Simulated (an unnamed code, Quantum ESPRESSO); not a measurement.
# AgBr (Fm-3m): phonons by linear response, part 3 of 4

Wanted: phonon bands, density of states and zone-centre response of AgBr (Fm-3m).

Quantum ESPRESSO 7.5; DFT LDA, scalar-relativistic, plane waves, JTH PAW pseudopotentials.

So far, highest frequency (cm⁻¹): step 7 (dispersion) 148. The relaxed cell has a = 5.584 Å (conventional setting).

The database entry behind the starting cell differs from later determinations by our own check (about 0.6 % short of the room-temperature cell), so it need not match the best structure at ambient conditions.

## 9. Modes with the sum rule

A rigid shift of the crystal must cost nothing, but grids and finite bases break this; the acoustic sum rule is imposed before the matrix is diagonalised again. With Born charges the intensities follow, and the static dielectric tensor.

Contents of dynmat.in:

```
&INPUT
  fildyn = 'x.dyn1'
  asr    = 'simple'
  fileig = 'dynmat.eig'
  lperm  = .true.
/
```

Run with:

```console
$ dynmat.x -in dynmat.in > dynmat.out
```

Numbers of over 12 decimals in the logs are rounded to 6 here.

The log of the run:

```text
[banner, memory and clock lines left out]
Program DYNMAT v.7.5

     Reading Dynamical Matrix from file x.dyn1
     ...Force constants read
     ...epsilon and Z* read
     A direction for q was not specified:TO-LO splitting will be absent

     Polarizability (A^3 units)
     multiply by 0.337947 for Clausius-Mossotti correction
        20.358741    0.000000   -0.000000
        -0.000000   20.358741    0.000000
        -0.000000   -0.000000   20.358741

     IR activities are in (D/A)^2/amu units

# mode   [cm-1]    [THz]      IR
    1     -0.00   -0.0000    0.0000
    2     -0.00   -0.0000    0.0000
    3     -0.00   -0.0000    0.0000
    4     97.59    2.9256    1.1409
    5     97.59    2.9256    1.1409
    6     97.59    2.9256    1.1409

Electronic dielectric permittivity tensor (relative, adimensional)
         6.877140    0.000000   -0.000000
        -0.000000    6.877140    0.000000
        -0.000000   -0.000000    6.877140

 ... with zone-center polar mode contributions
        12.746660    0.000000    0.000000
         0.000000   12.746660    0.000000
         0.000000    0.000000   12.746660
```

This step gave:

```yaml
mean_static_dielectric_constant: 12.75
```

Unit eigenvectors of the mass-weighted matrix after the sum rule; no LO-TO term. The modes at Γ (shares of kinetic energy by element, %):

```
mode  frequency (cm⁻¹)  symmetry  Ag %  Br %
   1               0.0  acoustic    57    43
   2               0.0  acoustic    57    43
   3               0.0  acoustic    57    43
   4              97.6       T1u    43    57
   5              97.6       T1u    43    57
   6              97.6       T1u    43    57
```

Displacements in mode 5 (97.6 cm⁻¹), the largest set to 1:
```
Ag1  0.00  0.00 -0.74
Br2  0.00  0.00  1.00
```

Degenerate modes summed, no LO-TO term. Lines of the infrared spectrum (strongest = 100):

```
position (cm⁻¹)  lines merged  label  IR intensity, relative
             98             3    T1u                     100
```

Static dielectric tensor (ions relaxed, fixed cell):

```
12.75  0.00  0.00
 0.00 12.75  0.00
 0.00  0.00 12.75
```

The rule moves no optical mode by more than 0.1 cm⁻¹.

## 10. Sum rules set otherwise (asr no)

Without the rule the raw error of the acoustic modes shows.

Contents of dynmat.in:

```
&INPUT
  fildyn = 'x.dyn1'
  asr    = 'no'
  fileig = 'dynmat.eig'
  lperm  = .true.
/
```

Run with:

```console
$ dynmat.x -in dynmat.in > dynmat.out
```

The log of the run:

```text
[banner, memory and clock lines left out]
Program DYNMAT v.7.5

     Reading Dynamical Matrix from file x.dyn1
     ...Force constants read
     ...epsilon and Z* read
     A direction for q was not specified:TO-LO splitting will be absent

     Polarizability (A^3 units)
     multiply by 0.337947 for Clausius-Mossotti correction
        20.358741    0.000000   -0.000000
        -0.000000   20.358741    0.000000
        -0.000000   -0.000000   20.358741

     IR activities are in (D/A)^2/amu units

# mode   [cm-1]    [THz]      IR
    1      1.11    0.0333    0.0000
    2      1.11    0.0333    0.0000
    3      1.11    0.0333    0.0000
    4     97.59    2.9258    1.1409
    5     97.59    2.9258    1.1409
    6     97.59    2.9258    1.1409

Electronic dielectric permittivity tensor (relative, adimensional)
         6.877140    0.000000   -0.000000
        -0.000000    6.877140    0.000000
        -0.000000   -0.000000    6.877140

 ... with zone-center polar mode contributions
        12.746259    0.000000    0.000000
         0.000000   12.746259    0.000000
         0.000000    0.000000   12.746259
```

Zone-centre frequencies as printed; negative means imaginary. Modes:

```
mode  frequency (cm⁻¹)
   1              1.11
   2              1.11
   3              1.11
   4             97.59
   5             97.59
   6             97.59
```

Against the first rule no mode moves by more than 1.2 cm⁻¹.

## 11. Sum rules set otherwise (asr crystal)

The rule can be imposed in more than one way; the choices should agree where the raw error is small.

Contents of dynmat.in:

```
&INPUT
  fildyn = 'x.dyn1'
  asr    = 'crystal'
  fileig = 'dynmat.eig'
  lperm  = .true.
/
```

Run with:

```console
$ dynmat.x -in dynmat.in > dynmat.out
```

The log of the run:

```text
[banner, memory and clock lines left out]
Program DYNMAT v.7.5

     Reading Dynamical Matrix from file x.dyn1
     ...Force constants read
     ...epsilon and Z* read
     Acoustic Sum Rule: || Z*(ASR) - Z*(orig)|| =    1.428886E-04
     Acoustic Sum Rule: ||dyn(ASR) - dyn(orig)||=    3.412204E-05
     A direction for q was not specified:TO-LO splitting will be absent

     Polarizability (A^3 units)
     multiply by 0.337947 for Clausius-Mossotti correction
        20.358741    0.000000   -0.000000
        -0.000000   20.358741    0.000000
        -0.000000   -0.000000   20.358741

     IR activities are in (D/A)^2/amu units

# mode   [cm-1]    [THz]      IR
    1     -0.00   -0.0000    0.0000
    2      0.00    0.0000    0.0000
    3      0.00    0.0000    0.0000
    4     97.60    2.9258    1.1409
    5     97.60    2.9258    1.1409
    6     97.60    2.9258    1.1409

Electronic dielectric permittivity tensor (relative, adimensional)
         6.877140    0.000000   -0.000000
        -0.000000    6.877140    0.000000
        -0.000000   -0.000000    6.877140

 ... with zone-center polar mode contributions
        12.745880    0.000000    0.000000
         0.000000   12.745880    0.000000
         0.000000    0.000000   12.745880
```

Numbers from this step:

* highest optical zone-centre mode (no LO-TO term): 97.6 cm⁻¹
* lowest optical zone-centre mode: 97.6 cm⁻¹

Zone-centre frequencies as printed; negative means imaginary. Modes:

```
mode  frequency (cm⁻¹)
   1                 0
   2                 0
   3                 0
   4              97.6
   5              97.6
   6              97.6
```

Against the first rule no mode moves by more than 0.1 cm⁻¹.

## 12. Modes along a direction of q (1 0 0)

A longitudinal polar mode sets up a macroscopic field that stiffens it; the term hangs on the direction from which q goes to zero.

Contents of dynmat.in:

```
&INPUT
  fildyn = 'x.dyn1'
  asr    = 'simple'
  fileig = 'dynmat.eig'
  q(1)   = 1.0
  q(2)   = 0.0
  q(3)   = 0.0
/
```

Run with:

```console
$ dynmat.x -in dynmat.in > dynmat.out
```

The log of the run:

```text
[banner, memory and clock lines left out]
Program DYNMAT v.7.5

     Reading Dynamical Matrix from file x.dyn1
     ...Force constants read
     ...epsilon and Z* read

     Polarizability (A^3 units)
     multiply by 0.337947 for Clausius-Mossotti correction
        20.358741    0.000000   -0.000000
        -0.000000   20.358741    0.000000
        -0.000000   -0.000000   20.358741

     IR activities are in (D/A)^2/amu units

# mode   [cm-1]    [THz]      IR
    1     -0.00   -0.0000    0.0000
    2     -0.00   -0.0000    0.0000
    3     -0.00   -0.0000    0.0000
    4     97.59    2.9256    1.1409
    5     97.59    2.9256    1.1409
    6    132.86    3.9830    1.1409
```

This step gave:

| Property | Result |
| --- | --- |
| highest mode moved by the LO-TO term | 132.9 cm⁻¹ |

Zone-centre frequencies as printed; negative means imaginary. Modes:

```
mode  frequency (cm⁻¹)
   1                 0
   2                 0
   3                 0
   4             97.59
   5             97.59
   6             132.9
```

The field moves one mode, from 98 to 133 cm⁻¹; the others stay.

## 13. The dispersion under another sum rule (asr all)

The sum rule corrects the force constants themselves, so it can shift branches at any wavevector, low ones most.

Contents of matdyn.in:

```
&INPUT
  asr              = 'all'
  flfrc            = 'x.fc'
  flfrq            = 'x.freq'
  flvec            = 'x.modes'
  q_in_band_form   = .true.
  q_in_cryst_coord = .true.
/
8
  0.0000000   0.0000000   0.0000000   8  ! GAMMA
  0.0000000   0.5000000   0.5000000   8  ! X
 -0.0000000   0.6250000   0.3750000   1  ! U
 -0.3750000   0.3750000  -0.0000000   8  ! K
  0.0000000   0.0000000   0.0000000   8  ! GAMMA
 -0.0000000   0.5000000  -0.0000000   8  ! L
 -0.2500000   0.5000000   0.2500000   8  ! W
  0.0000000   0.5000000   0.5000000   1  ! X
```

Run with:

```console
$ matdyn.x -in matdyn.in > matdyn.out
```

The log of the run:

```text
[banner, memory and clock lines left out]
Program MATDYN v.7.5

 mass for atomic type   1 not given; uses mass from file x.fc
 mass for atomic type   2 not given; uses mass from file x.fc

     WARNING: To use asr = 'all' for infrared-active solids, i.e., solids with nonzero
     Born effective charge, one must set read_lr = .true. in the matdyn.x input. Also,
     the flfrc file must have been constructed with write_lr = .true. in the q2r.x input.
     If the system is infrared inactive and you have nonzero Born effective charge due to
     numerical noise, you can ignore this warning.

 Norm of the difference between old and new effective charges:    3.06e-18

 Huang before:    1   1   1   2,   residual stress:  -0.000000
 Huang before:    1   1   1   3,   residual stress:  -0.000000
 Huang before:    1   1   2   2,   residual stress:   0.000000
 Huang before:    1   1   2   3,   residual stress:  -0.000000
 Huang before:    1   1   3   3,   residual stress:   0.000000
 Huang before:    1   2   1   3,   residual stress:   0.000000
 Huang before:    1   2   2   2,   residual stress:   0.000000
 Huang before:    1   2   2   3,   residual stress:   0.000000
 Huang before:    1   2   3   3,   residual stress:  -0.000000
 Huang before:    1   3   2   2,   residual stress:  -0.000000
 Huang before:    1   3   2   3,   residual stress:  -0.000000
 Huang before:    1   3   3   3,   residual stress:  -0.000000
 Huang before:    2   2   2   3,   residual stress:  -0.000000
 Huang before:    2   2   3   3,   residual stress:  -0.000000
 Huang before:    2   3   3   3,   residual stress:  -0.000000

 Norm of the difference between old and new force-constants:   4.26525e-06

   You are using asr="all", please consider citing C. Lin, S. Ponc\'e and N. Marzari, npj Comput Mater 8, 236 (2022).
```

At the labelled points the branches move by no more than 0.2 cm⁻¹. The log warns that this rule wants the long-range part of the force constants stored apart (write_lr, read_lr) in a polar crystal, which was not done.

(Part 3 of 4 ends here.)

[Host names and launcher messages were left out of these logs when they were recorded.]

[Logs are printed without paths, hosts, clocks, repeated set-up lines and the standing remarks that a program may print on its own settings, such as how far it seeks lower states.]

[Hosts, paths, dates, database ids (printed as entryN), source tags and the programs' standing remarks are cut or masked in the printed files.]
